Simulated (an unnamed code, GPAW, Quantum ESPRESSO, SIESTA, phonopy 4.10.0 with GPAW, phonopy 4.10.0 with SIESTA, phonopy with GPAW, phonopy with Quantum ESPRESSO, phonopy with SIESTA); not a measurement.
# InP (F-43m): frozen phonons in the unit cell, part 2 of 2

Is this structure of InP (F-43m) stable at the zone centre, and do the programs agree?

Quantum ESPRESSO 7.5; DFT LDA, scalar-relativistic, plane waves, JTH PAW pseudopotentials (first level; the others are named where they enter).

So far, highest optical zone-centre mode (no LO-TO term) (cm⁻¹): step 5 (from forces to phonons, Quantum ESPRESSO LDA (own cell)) 306.

The database entry behind the starting cell differs from later determinations by our own check (0.1 to 0.3 % short, probably kX units), so it need not match the best structure at ambient conditions.

### Step 8. Force constants by phonopy, GPAW LDA (own cell)

Level of this step: DFT LDA, scalar-relativistic, plane waves, GPAW PAW setups (phonopy 4.10.0 with GPAW).

phonons.py

```python
import numpy as np
import phonopy

ph = phonopy.load('phonopy_disp.yaml', produce_fc=False, is_nac=False)
f = np.load('forces.npy')
ph.forces = f - f.mean(axis=1, keepdims=True)
ph.produce_force_constants()
ph.symmetrize_force_constants()
ph.run_qpoints([[0, 0, 0]])
print('THz', np.round(ph.qpoints.frequencies[0], 3))
ph.set_irreps([0, 0, 0], degeneracy_tolerance=0.05)
ph.show_irreps()
```

Launch:

```console
$ python phonons.py
```

Log:

```text
THz [-0.    -0.    -0.     9.126  9.126  9.126]

-------------------------------
  Irreducible representations
-------------------------------
q-point: [0. 0. 0.]
Point group: -43m
Point group at q-point: -43m

Original rotation matrices:

     1         2         3         4         5         6
 --------  --------  --------  --------  --------  --------
  1  0  0   0  1  0   0  0  1  -1 -1 -1  -1 -1 -1   1  0  0
  0  1  0   0  0  1  -1 -1 -1   1  0  0   0  0  1  -1 -1 -1
  0  0  1  -1 -1 -1   1  0  0   0  1  0   0  1  0   0  0  1

     7         8         9        10        11        12
 --------  --------  --------  --------  --------  --------
  0  1  0   0  0  1  -1 -1 -1   1  0  0   0  1  0   0  0  1
  1  0  0   0  1  0   1  0  0   0  1  0   0  0  1  -1 -1 -1
 -1 -1 -1   1  0  0   0  0  1  -1 -1 -1   1  0  0   0  1  0

    13        14        15        16        17        18
 --------  --------  --------  --------  --------  --------
  1  0  0   0  1  0   0  0  1  -1 -1 -1   0  1  0   0  0  1
 -1 -1 -1   1  0  0   0  1  0   0  0  1  -1 -1 -1   1  0  0
  0  1  0   0  0  1  -1 -1 -1   1  0  0   0  0  1  -1 -1 -1

    19        20        21        22        23        24
 --------  --------  --------  --------  --------  --------
 -1 -1 -1   1  0  0   0  0  1  -1 -1 -1   1  0  0   0  1  0
  0  1  0   0  0  1   1  0  0   0  1  0   0  0  1  -1 -1 -1
  1  0  0   0  1  0   0  1  0   0  0  1  -1 -1 -1   1  0  0

Transformation matrix:

 0.000  0.500  0.500
-0.500 -0.500  0.000
 0.500  0.000  0.500

Rotation matrices after transformation matrix:

     E        S4        C2        S4        C2        sgd
 --------  --------  --------  --------  --------  --------
  1  0  0   0  1  0  -1  0  0   0 -1  0   1  0  0   0  1  0
  0  1  0  -1  0  0   0 -1  0   1  0  0   0 -1  0   1  0  0
  0  0  1   0  0 -1   0  0  1   0  0 -1   0  0 -1   0  0  1

    C2        sgd       C3        sgd       C3        S4
 --------  --------  --------  --------  --------  --------
 -1  0  0   0 -1  0   0  0  1   0  0 -1   0  0  1   0  0 -1
  0  1  0  -1  0  0   1  0  0   0  1  0  -1  0  0   0 -1  0
  0  0 -1   0  0  1   0  1  0  -1  0  0   0 -1  0   1  0  0

    C3        sgd       C3        S4        C3        S4
 --------  --------  --------  --------  --------  --------
  0  0 -1   0  0  1   0  0 -1   0  0  1   0  1  0  -1  0  0
  1  0  0   0  1  0  -1  0  0   0 -1  0   0  0  1   0  0 -1
  0 -1  0   1  0  0   0  1  0  -1  0  0   1  0  0   0  1  0

    C3        sgd       C3        sgd       C3        S4
 --------  --------  --------  --------  --------  --------
  0 -1  0   1  0  0   0 -1  0   1  0  0   0  1  0  -1  0  0
  0  0  1   0  0 -1   0  0 -1   0  0  1   0  0 -1   0  0  1
 -1  0  0   0 -1  0   1  0  0   0  1  0  -1  0  0   0 -1  0

Character table:

  1 (  -0.000): T2
    ( 3,   0.0) ( 1, 180.0) ( 1, 180.0) ( 1, 180.0) ( 1, 180.0) ( 1,   0.0)
    ( 1, 180.0) ( 1,   0.0) ( 0,   0.0) ( 1,   0.0) ( 0,   0.0) ( 1, 180.0)
    ( 0,   0.0) ( 1,   0.0) ( 0,   0.0) ( 1, 180.0) ( 0,   0.0) ( 1, 180.0)
    ( 0,   0.0) ( 1,   0.0) ( 0,   0.0) ( 1,   0.0) ( 0,   0.0) ( 1, 180.0)

  4 (   9.126): T2
    ( 3,   0.0) ( 1, 180.0) ( 1, 180.0) ( 1, 180.0) ( 1, 180.0) ( 1,   0.0)
    ( 1, 180.0) ( 1,   0.0) ( 0,   0.0) ( 1,   0.0) ( 0,   0.0) ( 1, 180.0)
    ( 0,   0.0) ( 1,   0.0) ( 0,   0.0) ( 1, 180.0) ( 0,   0.0) ( 1, 180.0)
    ( 0,   0.0) ( 1,   0.0) ( 0,   0.0) ( 1,   0.0) ( 0,   0.0) ( 1, 180.0)
```

Worked out from the results:

- highest optical zone-centre mode (no LO-TO term): 304.4 cm⁻¹
- lowest optical zone-centre mode: 304.4 cm⁻¹

No LO-TO term; unit eigenvectors of the mass-weighted matrix. The modes at Γ (shares of kinetic energy by element, %):

| mode | frequency (cm⁻¹) | symmetry | In % | P % |
| --- | --- | --- | --- | --- |
| 1 | 0.0 | T2 | 79 | 21 |
| 2 | 0.0 | T2 | 79 | 21 |
| 3 | 0.0 | T2 | 79 | 21 |
| 4 | 304.4 | T2 | 21 | 79 |
| 5 | 304.4 | T2 | 21 | 79 |
| 6 | 304.4 | T2 | 21 | 79 |

The highest optical mode goes from 305.8 cm⁻¹ in the first level to 304.4 cm⁻¹, in a cell 0.2 % larger.

### Step 9. Side by side: Quantum ESPRESSO LDA JTH PAW 40 (own cell) and GPAW LDA 600 (own cell)

Modes are matched by rank at each shared wavevector, so modes of unlike symmetry can be paired where their order differs.

Worked out from the results:

* root-mean-square difference: 1.35 cm⁻¹
* largest difference: 1.35 cm⁻¹

Mode numbers are those of the first run; the acoustic modes at Γ are left out. Frequencies side by side, by row:

| q (reciprocal lattice) | mode | Quantum ESPRESSO LDA JTH PAW 40 (own cell) (cm⁻¹) | GPAW LDA 600 (own cell) (cm⁻¹) |
| --- | --- | --- | --- |
| 0 0 0 | 4 | 305.8 | 304.4 |
| 0 0 0 | 5 | 305.8 | 304.4 |
| 0 0 0 | 6 | 305.8 | 304.4 |

The largest difference on the solved modes is 1.35 cm⁻¹, 0.44 % of the first level's highest frequency.

### Step 10. Relaxing the cell, SIESTA LDA DZP

A level has its own equilibrium cell, which is sought here; levels that aren't relaxed below take the first one's cell. Strictly confined atomic orbitals (DZP) keep the basis small; forces then carry an error of the basis and a ripple from the real-space grid.

This step: DFT LDA, numerical atomic orbitals (DZP), PseudoDojo norm-conserving pseudopotentials converted to PSML (SIESTA 5.4.2).

relax.py

```python
import os
import numpy as np
from ase.io import read, write
from ase.units import Rydberg
from ase.calculators.siesta import Siesta
from ase.calculators.siesta.parameters import Species
from ase.constraints import FixSymmetry
from ase.optimize import BFGS
from ase.filters import FrechetCellFilter

def calculator(label):
    return Siesta(label='siesta', directory=label, command='mpirun -n 4 siesta < PREFIX.fdf > PREFIX.out', xc='PW92', basis_set='DZP',
                  energy_shift=0.005 * Rydberg, mesh_cutoff=800 * Rydberg, spin='non-polarized', pseudo_path=os.path.abspath('pseudo'), symlink_pseudos=True,
                  species=[Species(symbol=e, basis_set='DZP', pseudopotential=e + '.psml') for e in ['In', 'P']],
                  fdf_arguments={'kgrid.MonkhorstPack': ['10 0 0 0.0', '0 10 0 0.0', '0 0 10 0.0'], 'SCF.DM.Tolerance': 1e-6, 'MaxSCFIterations': 200, 'SCF.MustConverge': True,
                                 'ElectronicTemperature': '0.01 eV', 'SCF.Mixer.Weight': 0.2, 'SCF.Mixer.History': 8, 'Diag.ParallelOverK': True,
                                 'Grid.CellSampling': ['0.5 0.5 0.0', '0.5 0.0 0.5', '0.0 0.5 0.5']})

atoms = read('POSCAR')
atoms.set_constraint(FixSymmetry(atoms, symprec=1e-3))
atoms.calc = calculator('relax')
opt = BFGS(FrechetCellFilter(atoms), trajectory='relax.traj')
if not opt.run(fmax=0.002, steps=80):
    raise RuntimeError('relaxation not converged')
print('cell', atoms.cell.cellpar().round(4), 'volume per atom', round(atoms.get_volume() / len(atoms), 4))
```

POSCAR

```
In P 
 1.0000000000000000
     0.0000000000000000    2.9076441999999973    2.9076442000000005
     2.9076442000000005    0.0000000000000000    2.9076442000000005
     2.9076442000000005    2.9076441999999978    0.0000000000000000
 In  P  
   1   1
Direct
  0.0000000000000000  0.0000000000000000  0.0000000000000000
  0.2500000000000000  0.2500000000000000  0.2500000000000000
```

Launch:

```console
$ python relax.py
```

Log:

```text
[clock times left out]
Step          Energy          fmax
BFGS:    0    -1991.763056        0.112920
BFGS:    1    -1991.763533        0.085738
BFGS:    2    -1991.764178        0.000647
cell [ 4.1258  4.1258  4.1258 60.     60.     60.    ] volume per atom 24.8307
```

Relaxation path:

| step | energy less that of the first step (eV) | largest force (eV/Å) | volume (Å³) |
| --- | --- | --- | --- |
| 1 | 0.0000 | 0.0003 | 49.16 |
| 2 | -0.0005 | 0.0003 | 49.28 |
| 3 | -0.0011 | 0.0003 | 49.66 |

| conventional cell, symmetrised | before | after | change |
| --- | --- | --- | --- |
| a (Å) | 5.815 | 5.835 | +0.3 % |
| b (Å) | 5.815 | 5.835 | +0.3 % |
| c (Å) | 5.815 | 5.835 | +0.3 % |
| volume (Å³/atom) | 24.58 | 24.83 | +1.0 % |

The relaxed structure:

```cif
data_structure
_symmetry_space_group_name_H-M 'P 1'
_symmetry_Int_Tables_number 1
_cell_length_a 4.1258
_cell_length_b 4.1258
_cell_length_c 4.1258
_cell_angle_alpha 60.000
_cell_angle_beta 60.000
_cell_angle_gamma 60.000
_cell_volume 49.66
loop_
_atom_site_label
_atom_site_type_symbol
_atom_site_fract_x
_atom_site_fract_y
_atom_site_fract_z
_atom_site_occupancy
In1 In 0.00000 0.00000 0.00000 1
P2 P 0.25000 0.25000 0.25000 1
```

Numbers from this step:

* volume per atom: 24.83 Å³

Its volume is 1.0 % above that of the first level.

### Step 11. Forces on displaced atoms, SIESTA LDA DZP (own cell)

forces.py

```python
import os
import numpy as np
from ase.io import read, write
from ase.units import Rydberg
from ase.calculators.siesta import Siesta
from ase.calculators.siesta.parameters import Species
from glob import glob

def calculator(label):
    return Siesta(label='siesta', directory=label, command='mpirun -n 4 siesta < PREFIX.fdf > PREFIX.out', xc='PW92', basis_set='DZP',
                  energy_shift=0.005 * Rydberg, mesh_cutoff=800 * Rydberg, spin='non-polarized', pseudo_path=os.path.abspath('pseudo'), symlink_pseudos=True,
                  species=[Species(symbol=e, basis_set='DZP', pseudopotential=e + '.psml') for e in ['In', 'P']],
                  fdf_arguments={'kgrid.MonkhorstPack': ['10 0 0 0.0', '0 10 0 0.0', '0 0 10 0.0'], 'SCF.DM.Tolerance': 1e-6, 'MaxSCFIterations': 200, 'SCF.MustConverge': True,
                                 'ElectronicTemperature': '0.01 eV', 'SCF.Mixer.Weight': 0.2, 'SCF.Mixer.History': 8, 'Diag.ParallelOverK': True,
                                 'Grid.CellSampling': ['0.5 0.5 0.0', '0.5 0.0 0.5', '0.0 0.5 0.5']})

forces = []
for name in sorted(glob('POSCAR-*')):
    atoms = read(name, format='vasp')
    atoms.calc = calculator(name.replace('POSCAR', 'disp'))
    forces.append(atoms.get_forces())
    print(name, 'energy', round(atoms.get_potential_energy(), 6), 'eV  largest force', round(float(abs(forces[-1]).max()), 5), 'eV/A', flush=True)
np.save('forces.npy', np.array(forces))
```

POSCAR

```
In P 
 1.0000000000000000
     0.0000000000000000    2.9174030999999974    2.9174030999999987
     2.9174031000000000    0.0000000000000000    2.9174031000000000
     2.9174031000000000    2.9174030999999987    0.0000000000000000
 In  P  
   1   1
Direct
  0.0000000000000000  0.0000000000000000  0.0000000000000000
  0.2500000000000000  0.2500000000000001  0.2500000000000000
```

displace.py

```python
import phonopy
from phonopy.interface.calculator import read_crystal_structure, write_supercells_with_displacements

cell, info = read_crystal_structure('POSCAR', interface_mode='vasp')
ph = phonopy.Phonopy(cell, supercell_matrix=[1, 1, 1], primitive_matrix='P')
ph.generate_displacements(distance=0.02)
write_supercells_with_displacements('vasp', ph.supercell, ph.supercells_with_displacements)
ph.save('phonopy_disp.yaml')
print(len(ph.supercells_with_displacements), 'displaced supercells of', len(ph.supercell), 'atoms')
```

Launch:

```console
$ python displace.py
$ python forces.py
```

Log:

```text
POSCAR-001 energy -1991.76242 eV  largest force 0.12448 eV/A
POSCAR-002 energy -1991.762424 eV  largest force 0.12444 eV/A
```

Worked out from the results:

| Item | Value |
| --- | --- |
| net force left over, by displaced cell | 2.50e-4, 1.50e-4 eV/Å |

The largest force component is 0.12 eV/Å.

### Step 12. Force constants by phonopy, SIESTA LDA DZP (own cell)

phonons.py is that of step 8.

Launch:

```console
$ python phonons.py
```

Log:

```text
THz [-0.     0.     0.     9.387  9.387  9.387]

-------------------------------
  Irreducible representations
-------------------------------
q-point: [0. 0. 0.]
Point group: -43m
Point group at q-point: -43m

Original rotation matrices:

     1         2         3         4         5         6
 --------  --------  --------  --------  --------  --------
  1  0  0   0  1  0   0  0  1  -1 -1 -1  -1 -1 -1   1  0  0
  0  1  0   0  0  1  -1 -1 -1   1  0  0   0  0  1  -1 -1 -1
  0  0  1  -1 -1 -1   1  0  0   0  1  0   0  1  0   0  0  1

     7         8         9        10        11        12
 --------  --------  --------  --------  --------  --------
[...]
13        14        15        16        17        18
 --------  --------  --------  --------  --------  --------
[...]
19        20        21        22        23        24
[...]
Transformation matrix:

 0.000  0.500  0.500
-0.500 -0.500 -0.000
 0.500  0.000  0.500

Rotation matrices after transformation matrix:

     E        S4        C2        S4        C2        sgd
[...]
C2        sgd       C3        sgd       C3        S4
[...]
C3        sgd       C3        S4        C3        S4
 --------  --------  --------  --------  --------  --------
[...]
C3        sgd       C3        sgd       C3        S4
 --------  --------  --------  --------  --------  --------
[...]
0  0  1   0  0 -1   0  0 -1   0  0  1   0  0 -1   0  0  1
 -1  0  0   0 -1  0   1  0  0   0  1  0  -1  0  0   0 -1  0

Character table:

  1 (  -0.000): T2
    ( 3,   0.0) ( 1, 180.0) ( 1, 180.0) ( 1, 180.0) ( 1, 180.0) ( 1,   0.0)
    ( 1, 180.0) ( 1,   0.0) ( 0,   0.0) ( 1,   0.0) ( 0,   0.0) ( 1, 180.0)
    ( 0,   0.0) ( 1,   0.0) ( 0,   0.0) ( 1, 180.0) ( 0,   0.0) ( 1, 180.0)
[...]
4 (   9.387): T2
[...]
( 0,   0.0) ( 1,   0.0) ( 0,   0.0) ( 1, 180.0) ( 0,   0.0) ( 1, 180.0)
    ( 0,   0.0) ( 1,   0.0) ( 0,   0.0) ( 1,   0.0) ( 0,   0.0) ( 1, 180.0)
```

Numbers from this step:

| Quantity | Value |
| --- | --- |
| highest optical zone-centre mode (no LO-TO term) | 313.1 cm⁻¹ |
| lowest optical zone-centre mode | 313.1 cm⁻¹ |

No LO-TO term; unit eigenvectors of the mass-weighted matrix. The modes at Γ (shares of kinetic energy by element, %):

| mode | frequency (cm⁻¹) | symmetry | In % | P % |
| --- | --- | --- | --- | --- |
| 1 | 0.0 | T2 | 79 | 21 |
| 2 | 0.0 | T2 | 79 | 21 |
| 3 | 0.0 | T2 | 79 | 21 |
| 4 | 313.1 | T2 | 21 | 79 |
| 5 | 313.1 | T2 | 21 | 79 |
| 6 | 313.1 | T2 | 21 | 79 |

The highest optical mode goes from 306 cm⁻¹ in the first level to 313 cm⁻¹, in a cell 1.0 % larger.

### Step 13. The two compared: Quantum ESPRESSO LDA JTH PAW 40 (own cell) and SIESTA LDA DZP (own cell)

Worked out from the results:

- root-mean-square difference: 7.34 cm⁻¹
- largest difference: 7.34 cm⁻¹

Optical modes, paired by symmetry label. Frequencies side by side, by row:

| q (reciprocal lattice) | mode | Quantum ESPRESSO LDA JTH PAW 40 (own cell) (cm⁻¹) | SIESTA LDA DZP (own cell) (cm⁻¹) |
| --- | --- | --- | --- |
| 0 0 0 | 4 | 305.8 | 313.1 |
| 0 0 0 | 5 | 305.8 | 313.1 |
| 0 0 0 | 6 | 305.8 | 313.1 |

The largest difference on the solved modes is 7.3 cm⁻¹, 2.4 % of the first level's highest frequency, on a mode that goes from 306 to 313 cm⁻¹.

### Step 14. The ladder

Results are set side by side.

Optical modes at the zone centre, no LO-TO term. Levels:

| level | volume (Å³/atom) | highest (cm⁻¹) | median (cm⁻¹) | lowest optical (cm⁻¹) | imaginary modes |
| --- | --- | --- | --- | --- | --- |
| Quantum ESPRESSO LDA JTH PAW 40 (own cell) | 24.58 | 305.8 | 305.8 | 305.8 | 0 |
| GPAW LDA 600 (own cell) | 24.64 | 304.4 | 304.4 | 304.4 | 0 |
| SIESTA LDA DZP (own cell) | 24.83 | 313.1 | 313.1 | 313.1 | 0 |

The highest mode spans 304.4 to 313.1 cm⁻¹ over the rows.

### Step 15. Outcome

| Item | Value |
| --- | --- |
| space group after relaxation | F-43m |
| highest and lowest optical mode, Quantum ESPRESSO LDA JTH PAW 40 (own cell) | 306 and 306 cm⁻¹ |
| highest and lowest optical mode, GPAW LDA 600 (own cell) | 304 and 304 cm⁻¹ |
| highest and lowest optical mode, SIESTA LDA DZP (own cell) | 313 and 313 cm⁻¹ |
| highest optical zone-centre mode (no LO-TO term) (first level) | 305.8 cm⁻¹ |

In words: With Quantum ESPRESSO LDA the optical modes of InP at the zone centre lie at 306 cm⁻¹, so it is stable at Γ. Without the LO-TO term the highest polar mode is the transverse one. Each in its own relaxed cell, GPAW LDA 600 misses Quantum ESPRESSO LDA JTH PAW 40 by 0.44 %, and SIESTA LDA DZP, the farthest, misses it by 2.4 % of its highest frequency (root mean square). GPAW LDA 600 (own cell) and SIESTA LDA DZP (own cell) stand 2.8 % apart by the same measure. Where modes are paired by rank, a crossing of modes can hide larger changes than these shares show. No row of the table has an imaginary mode at the zone centre; other wavevectors were not solved. No LO-TO term was added to the displaced-cell results, so polar modes near Γ lack their splitting. These are harmonic frequencies at zero temperature: anharmonic shifts and linewidths and thermal expansion are left out. The unnamed code's run uses PAW files made for PBE under another functional.

[Host names and launcher messages were left out of these logs when they were recorded.]

[Logs are printed without paths, hosts, clocks, repeated set-up lines and the standing remarks that a program may print on its own settings, such as how far it seeks lower states.]

[Hosts, paths, dates, database ids (printed as entryN), source tags and the programs' standing remarks are cut or masked in the printed files.]
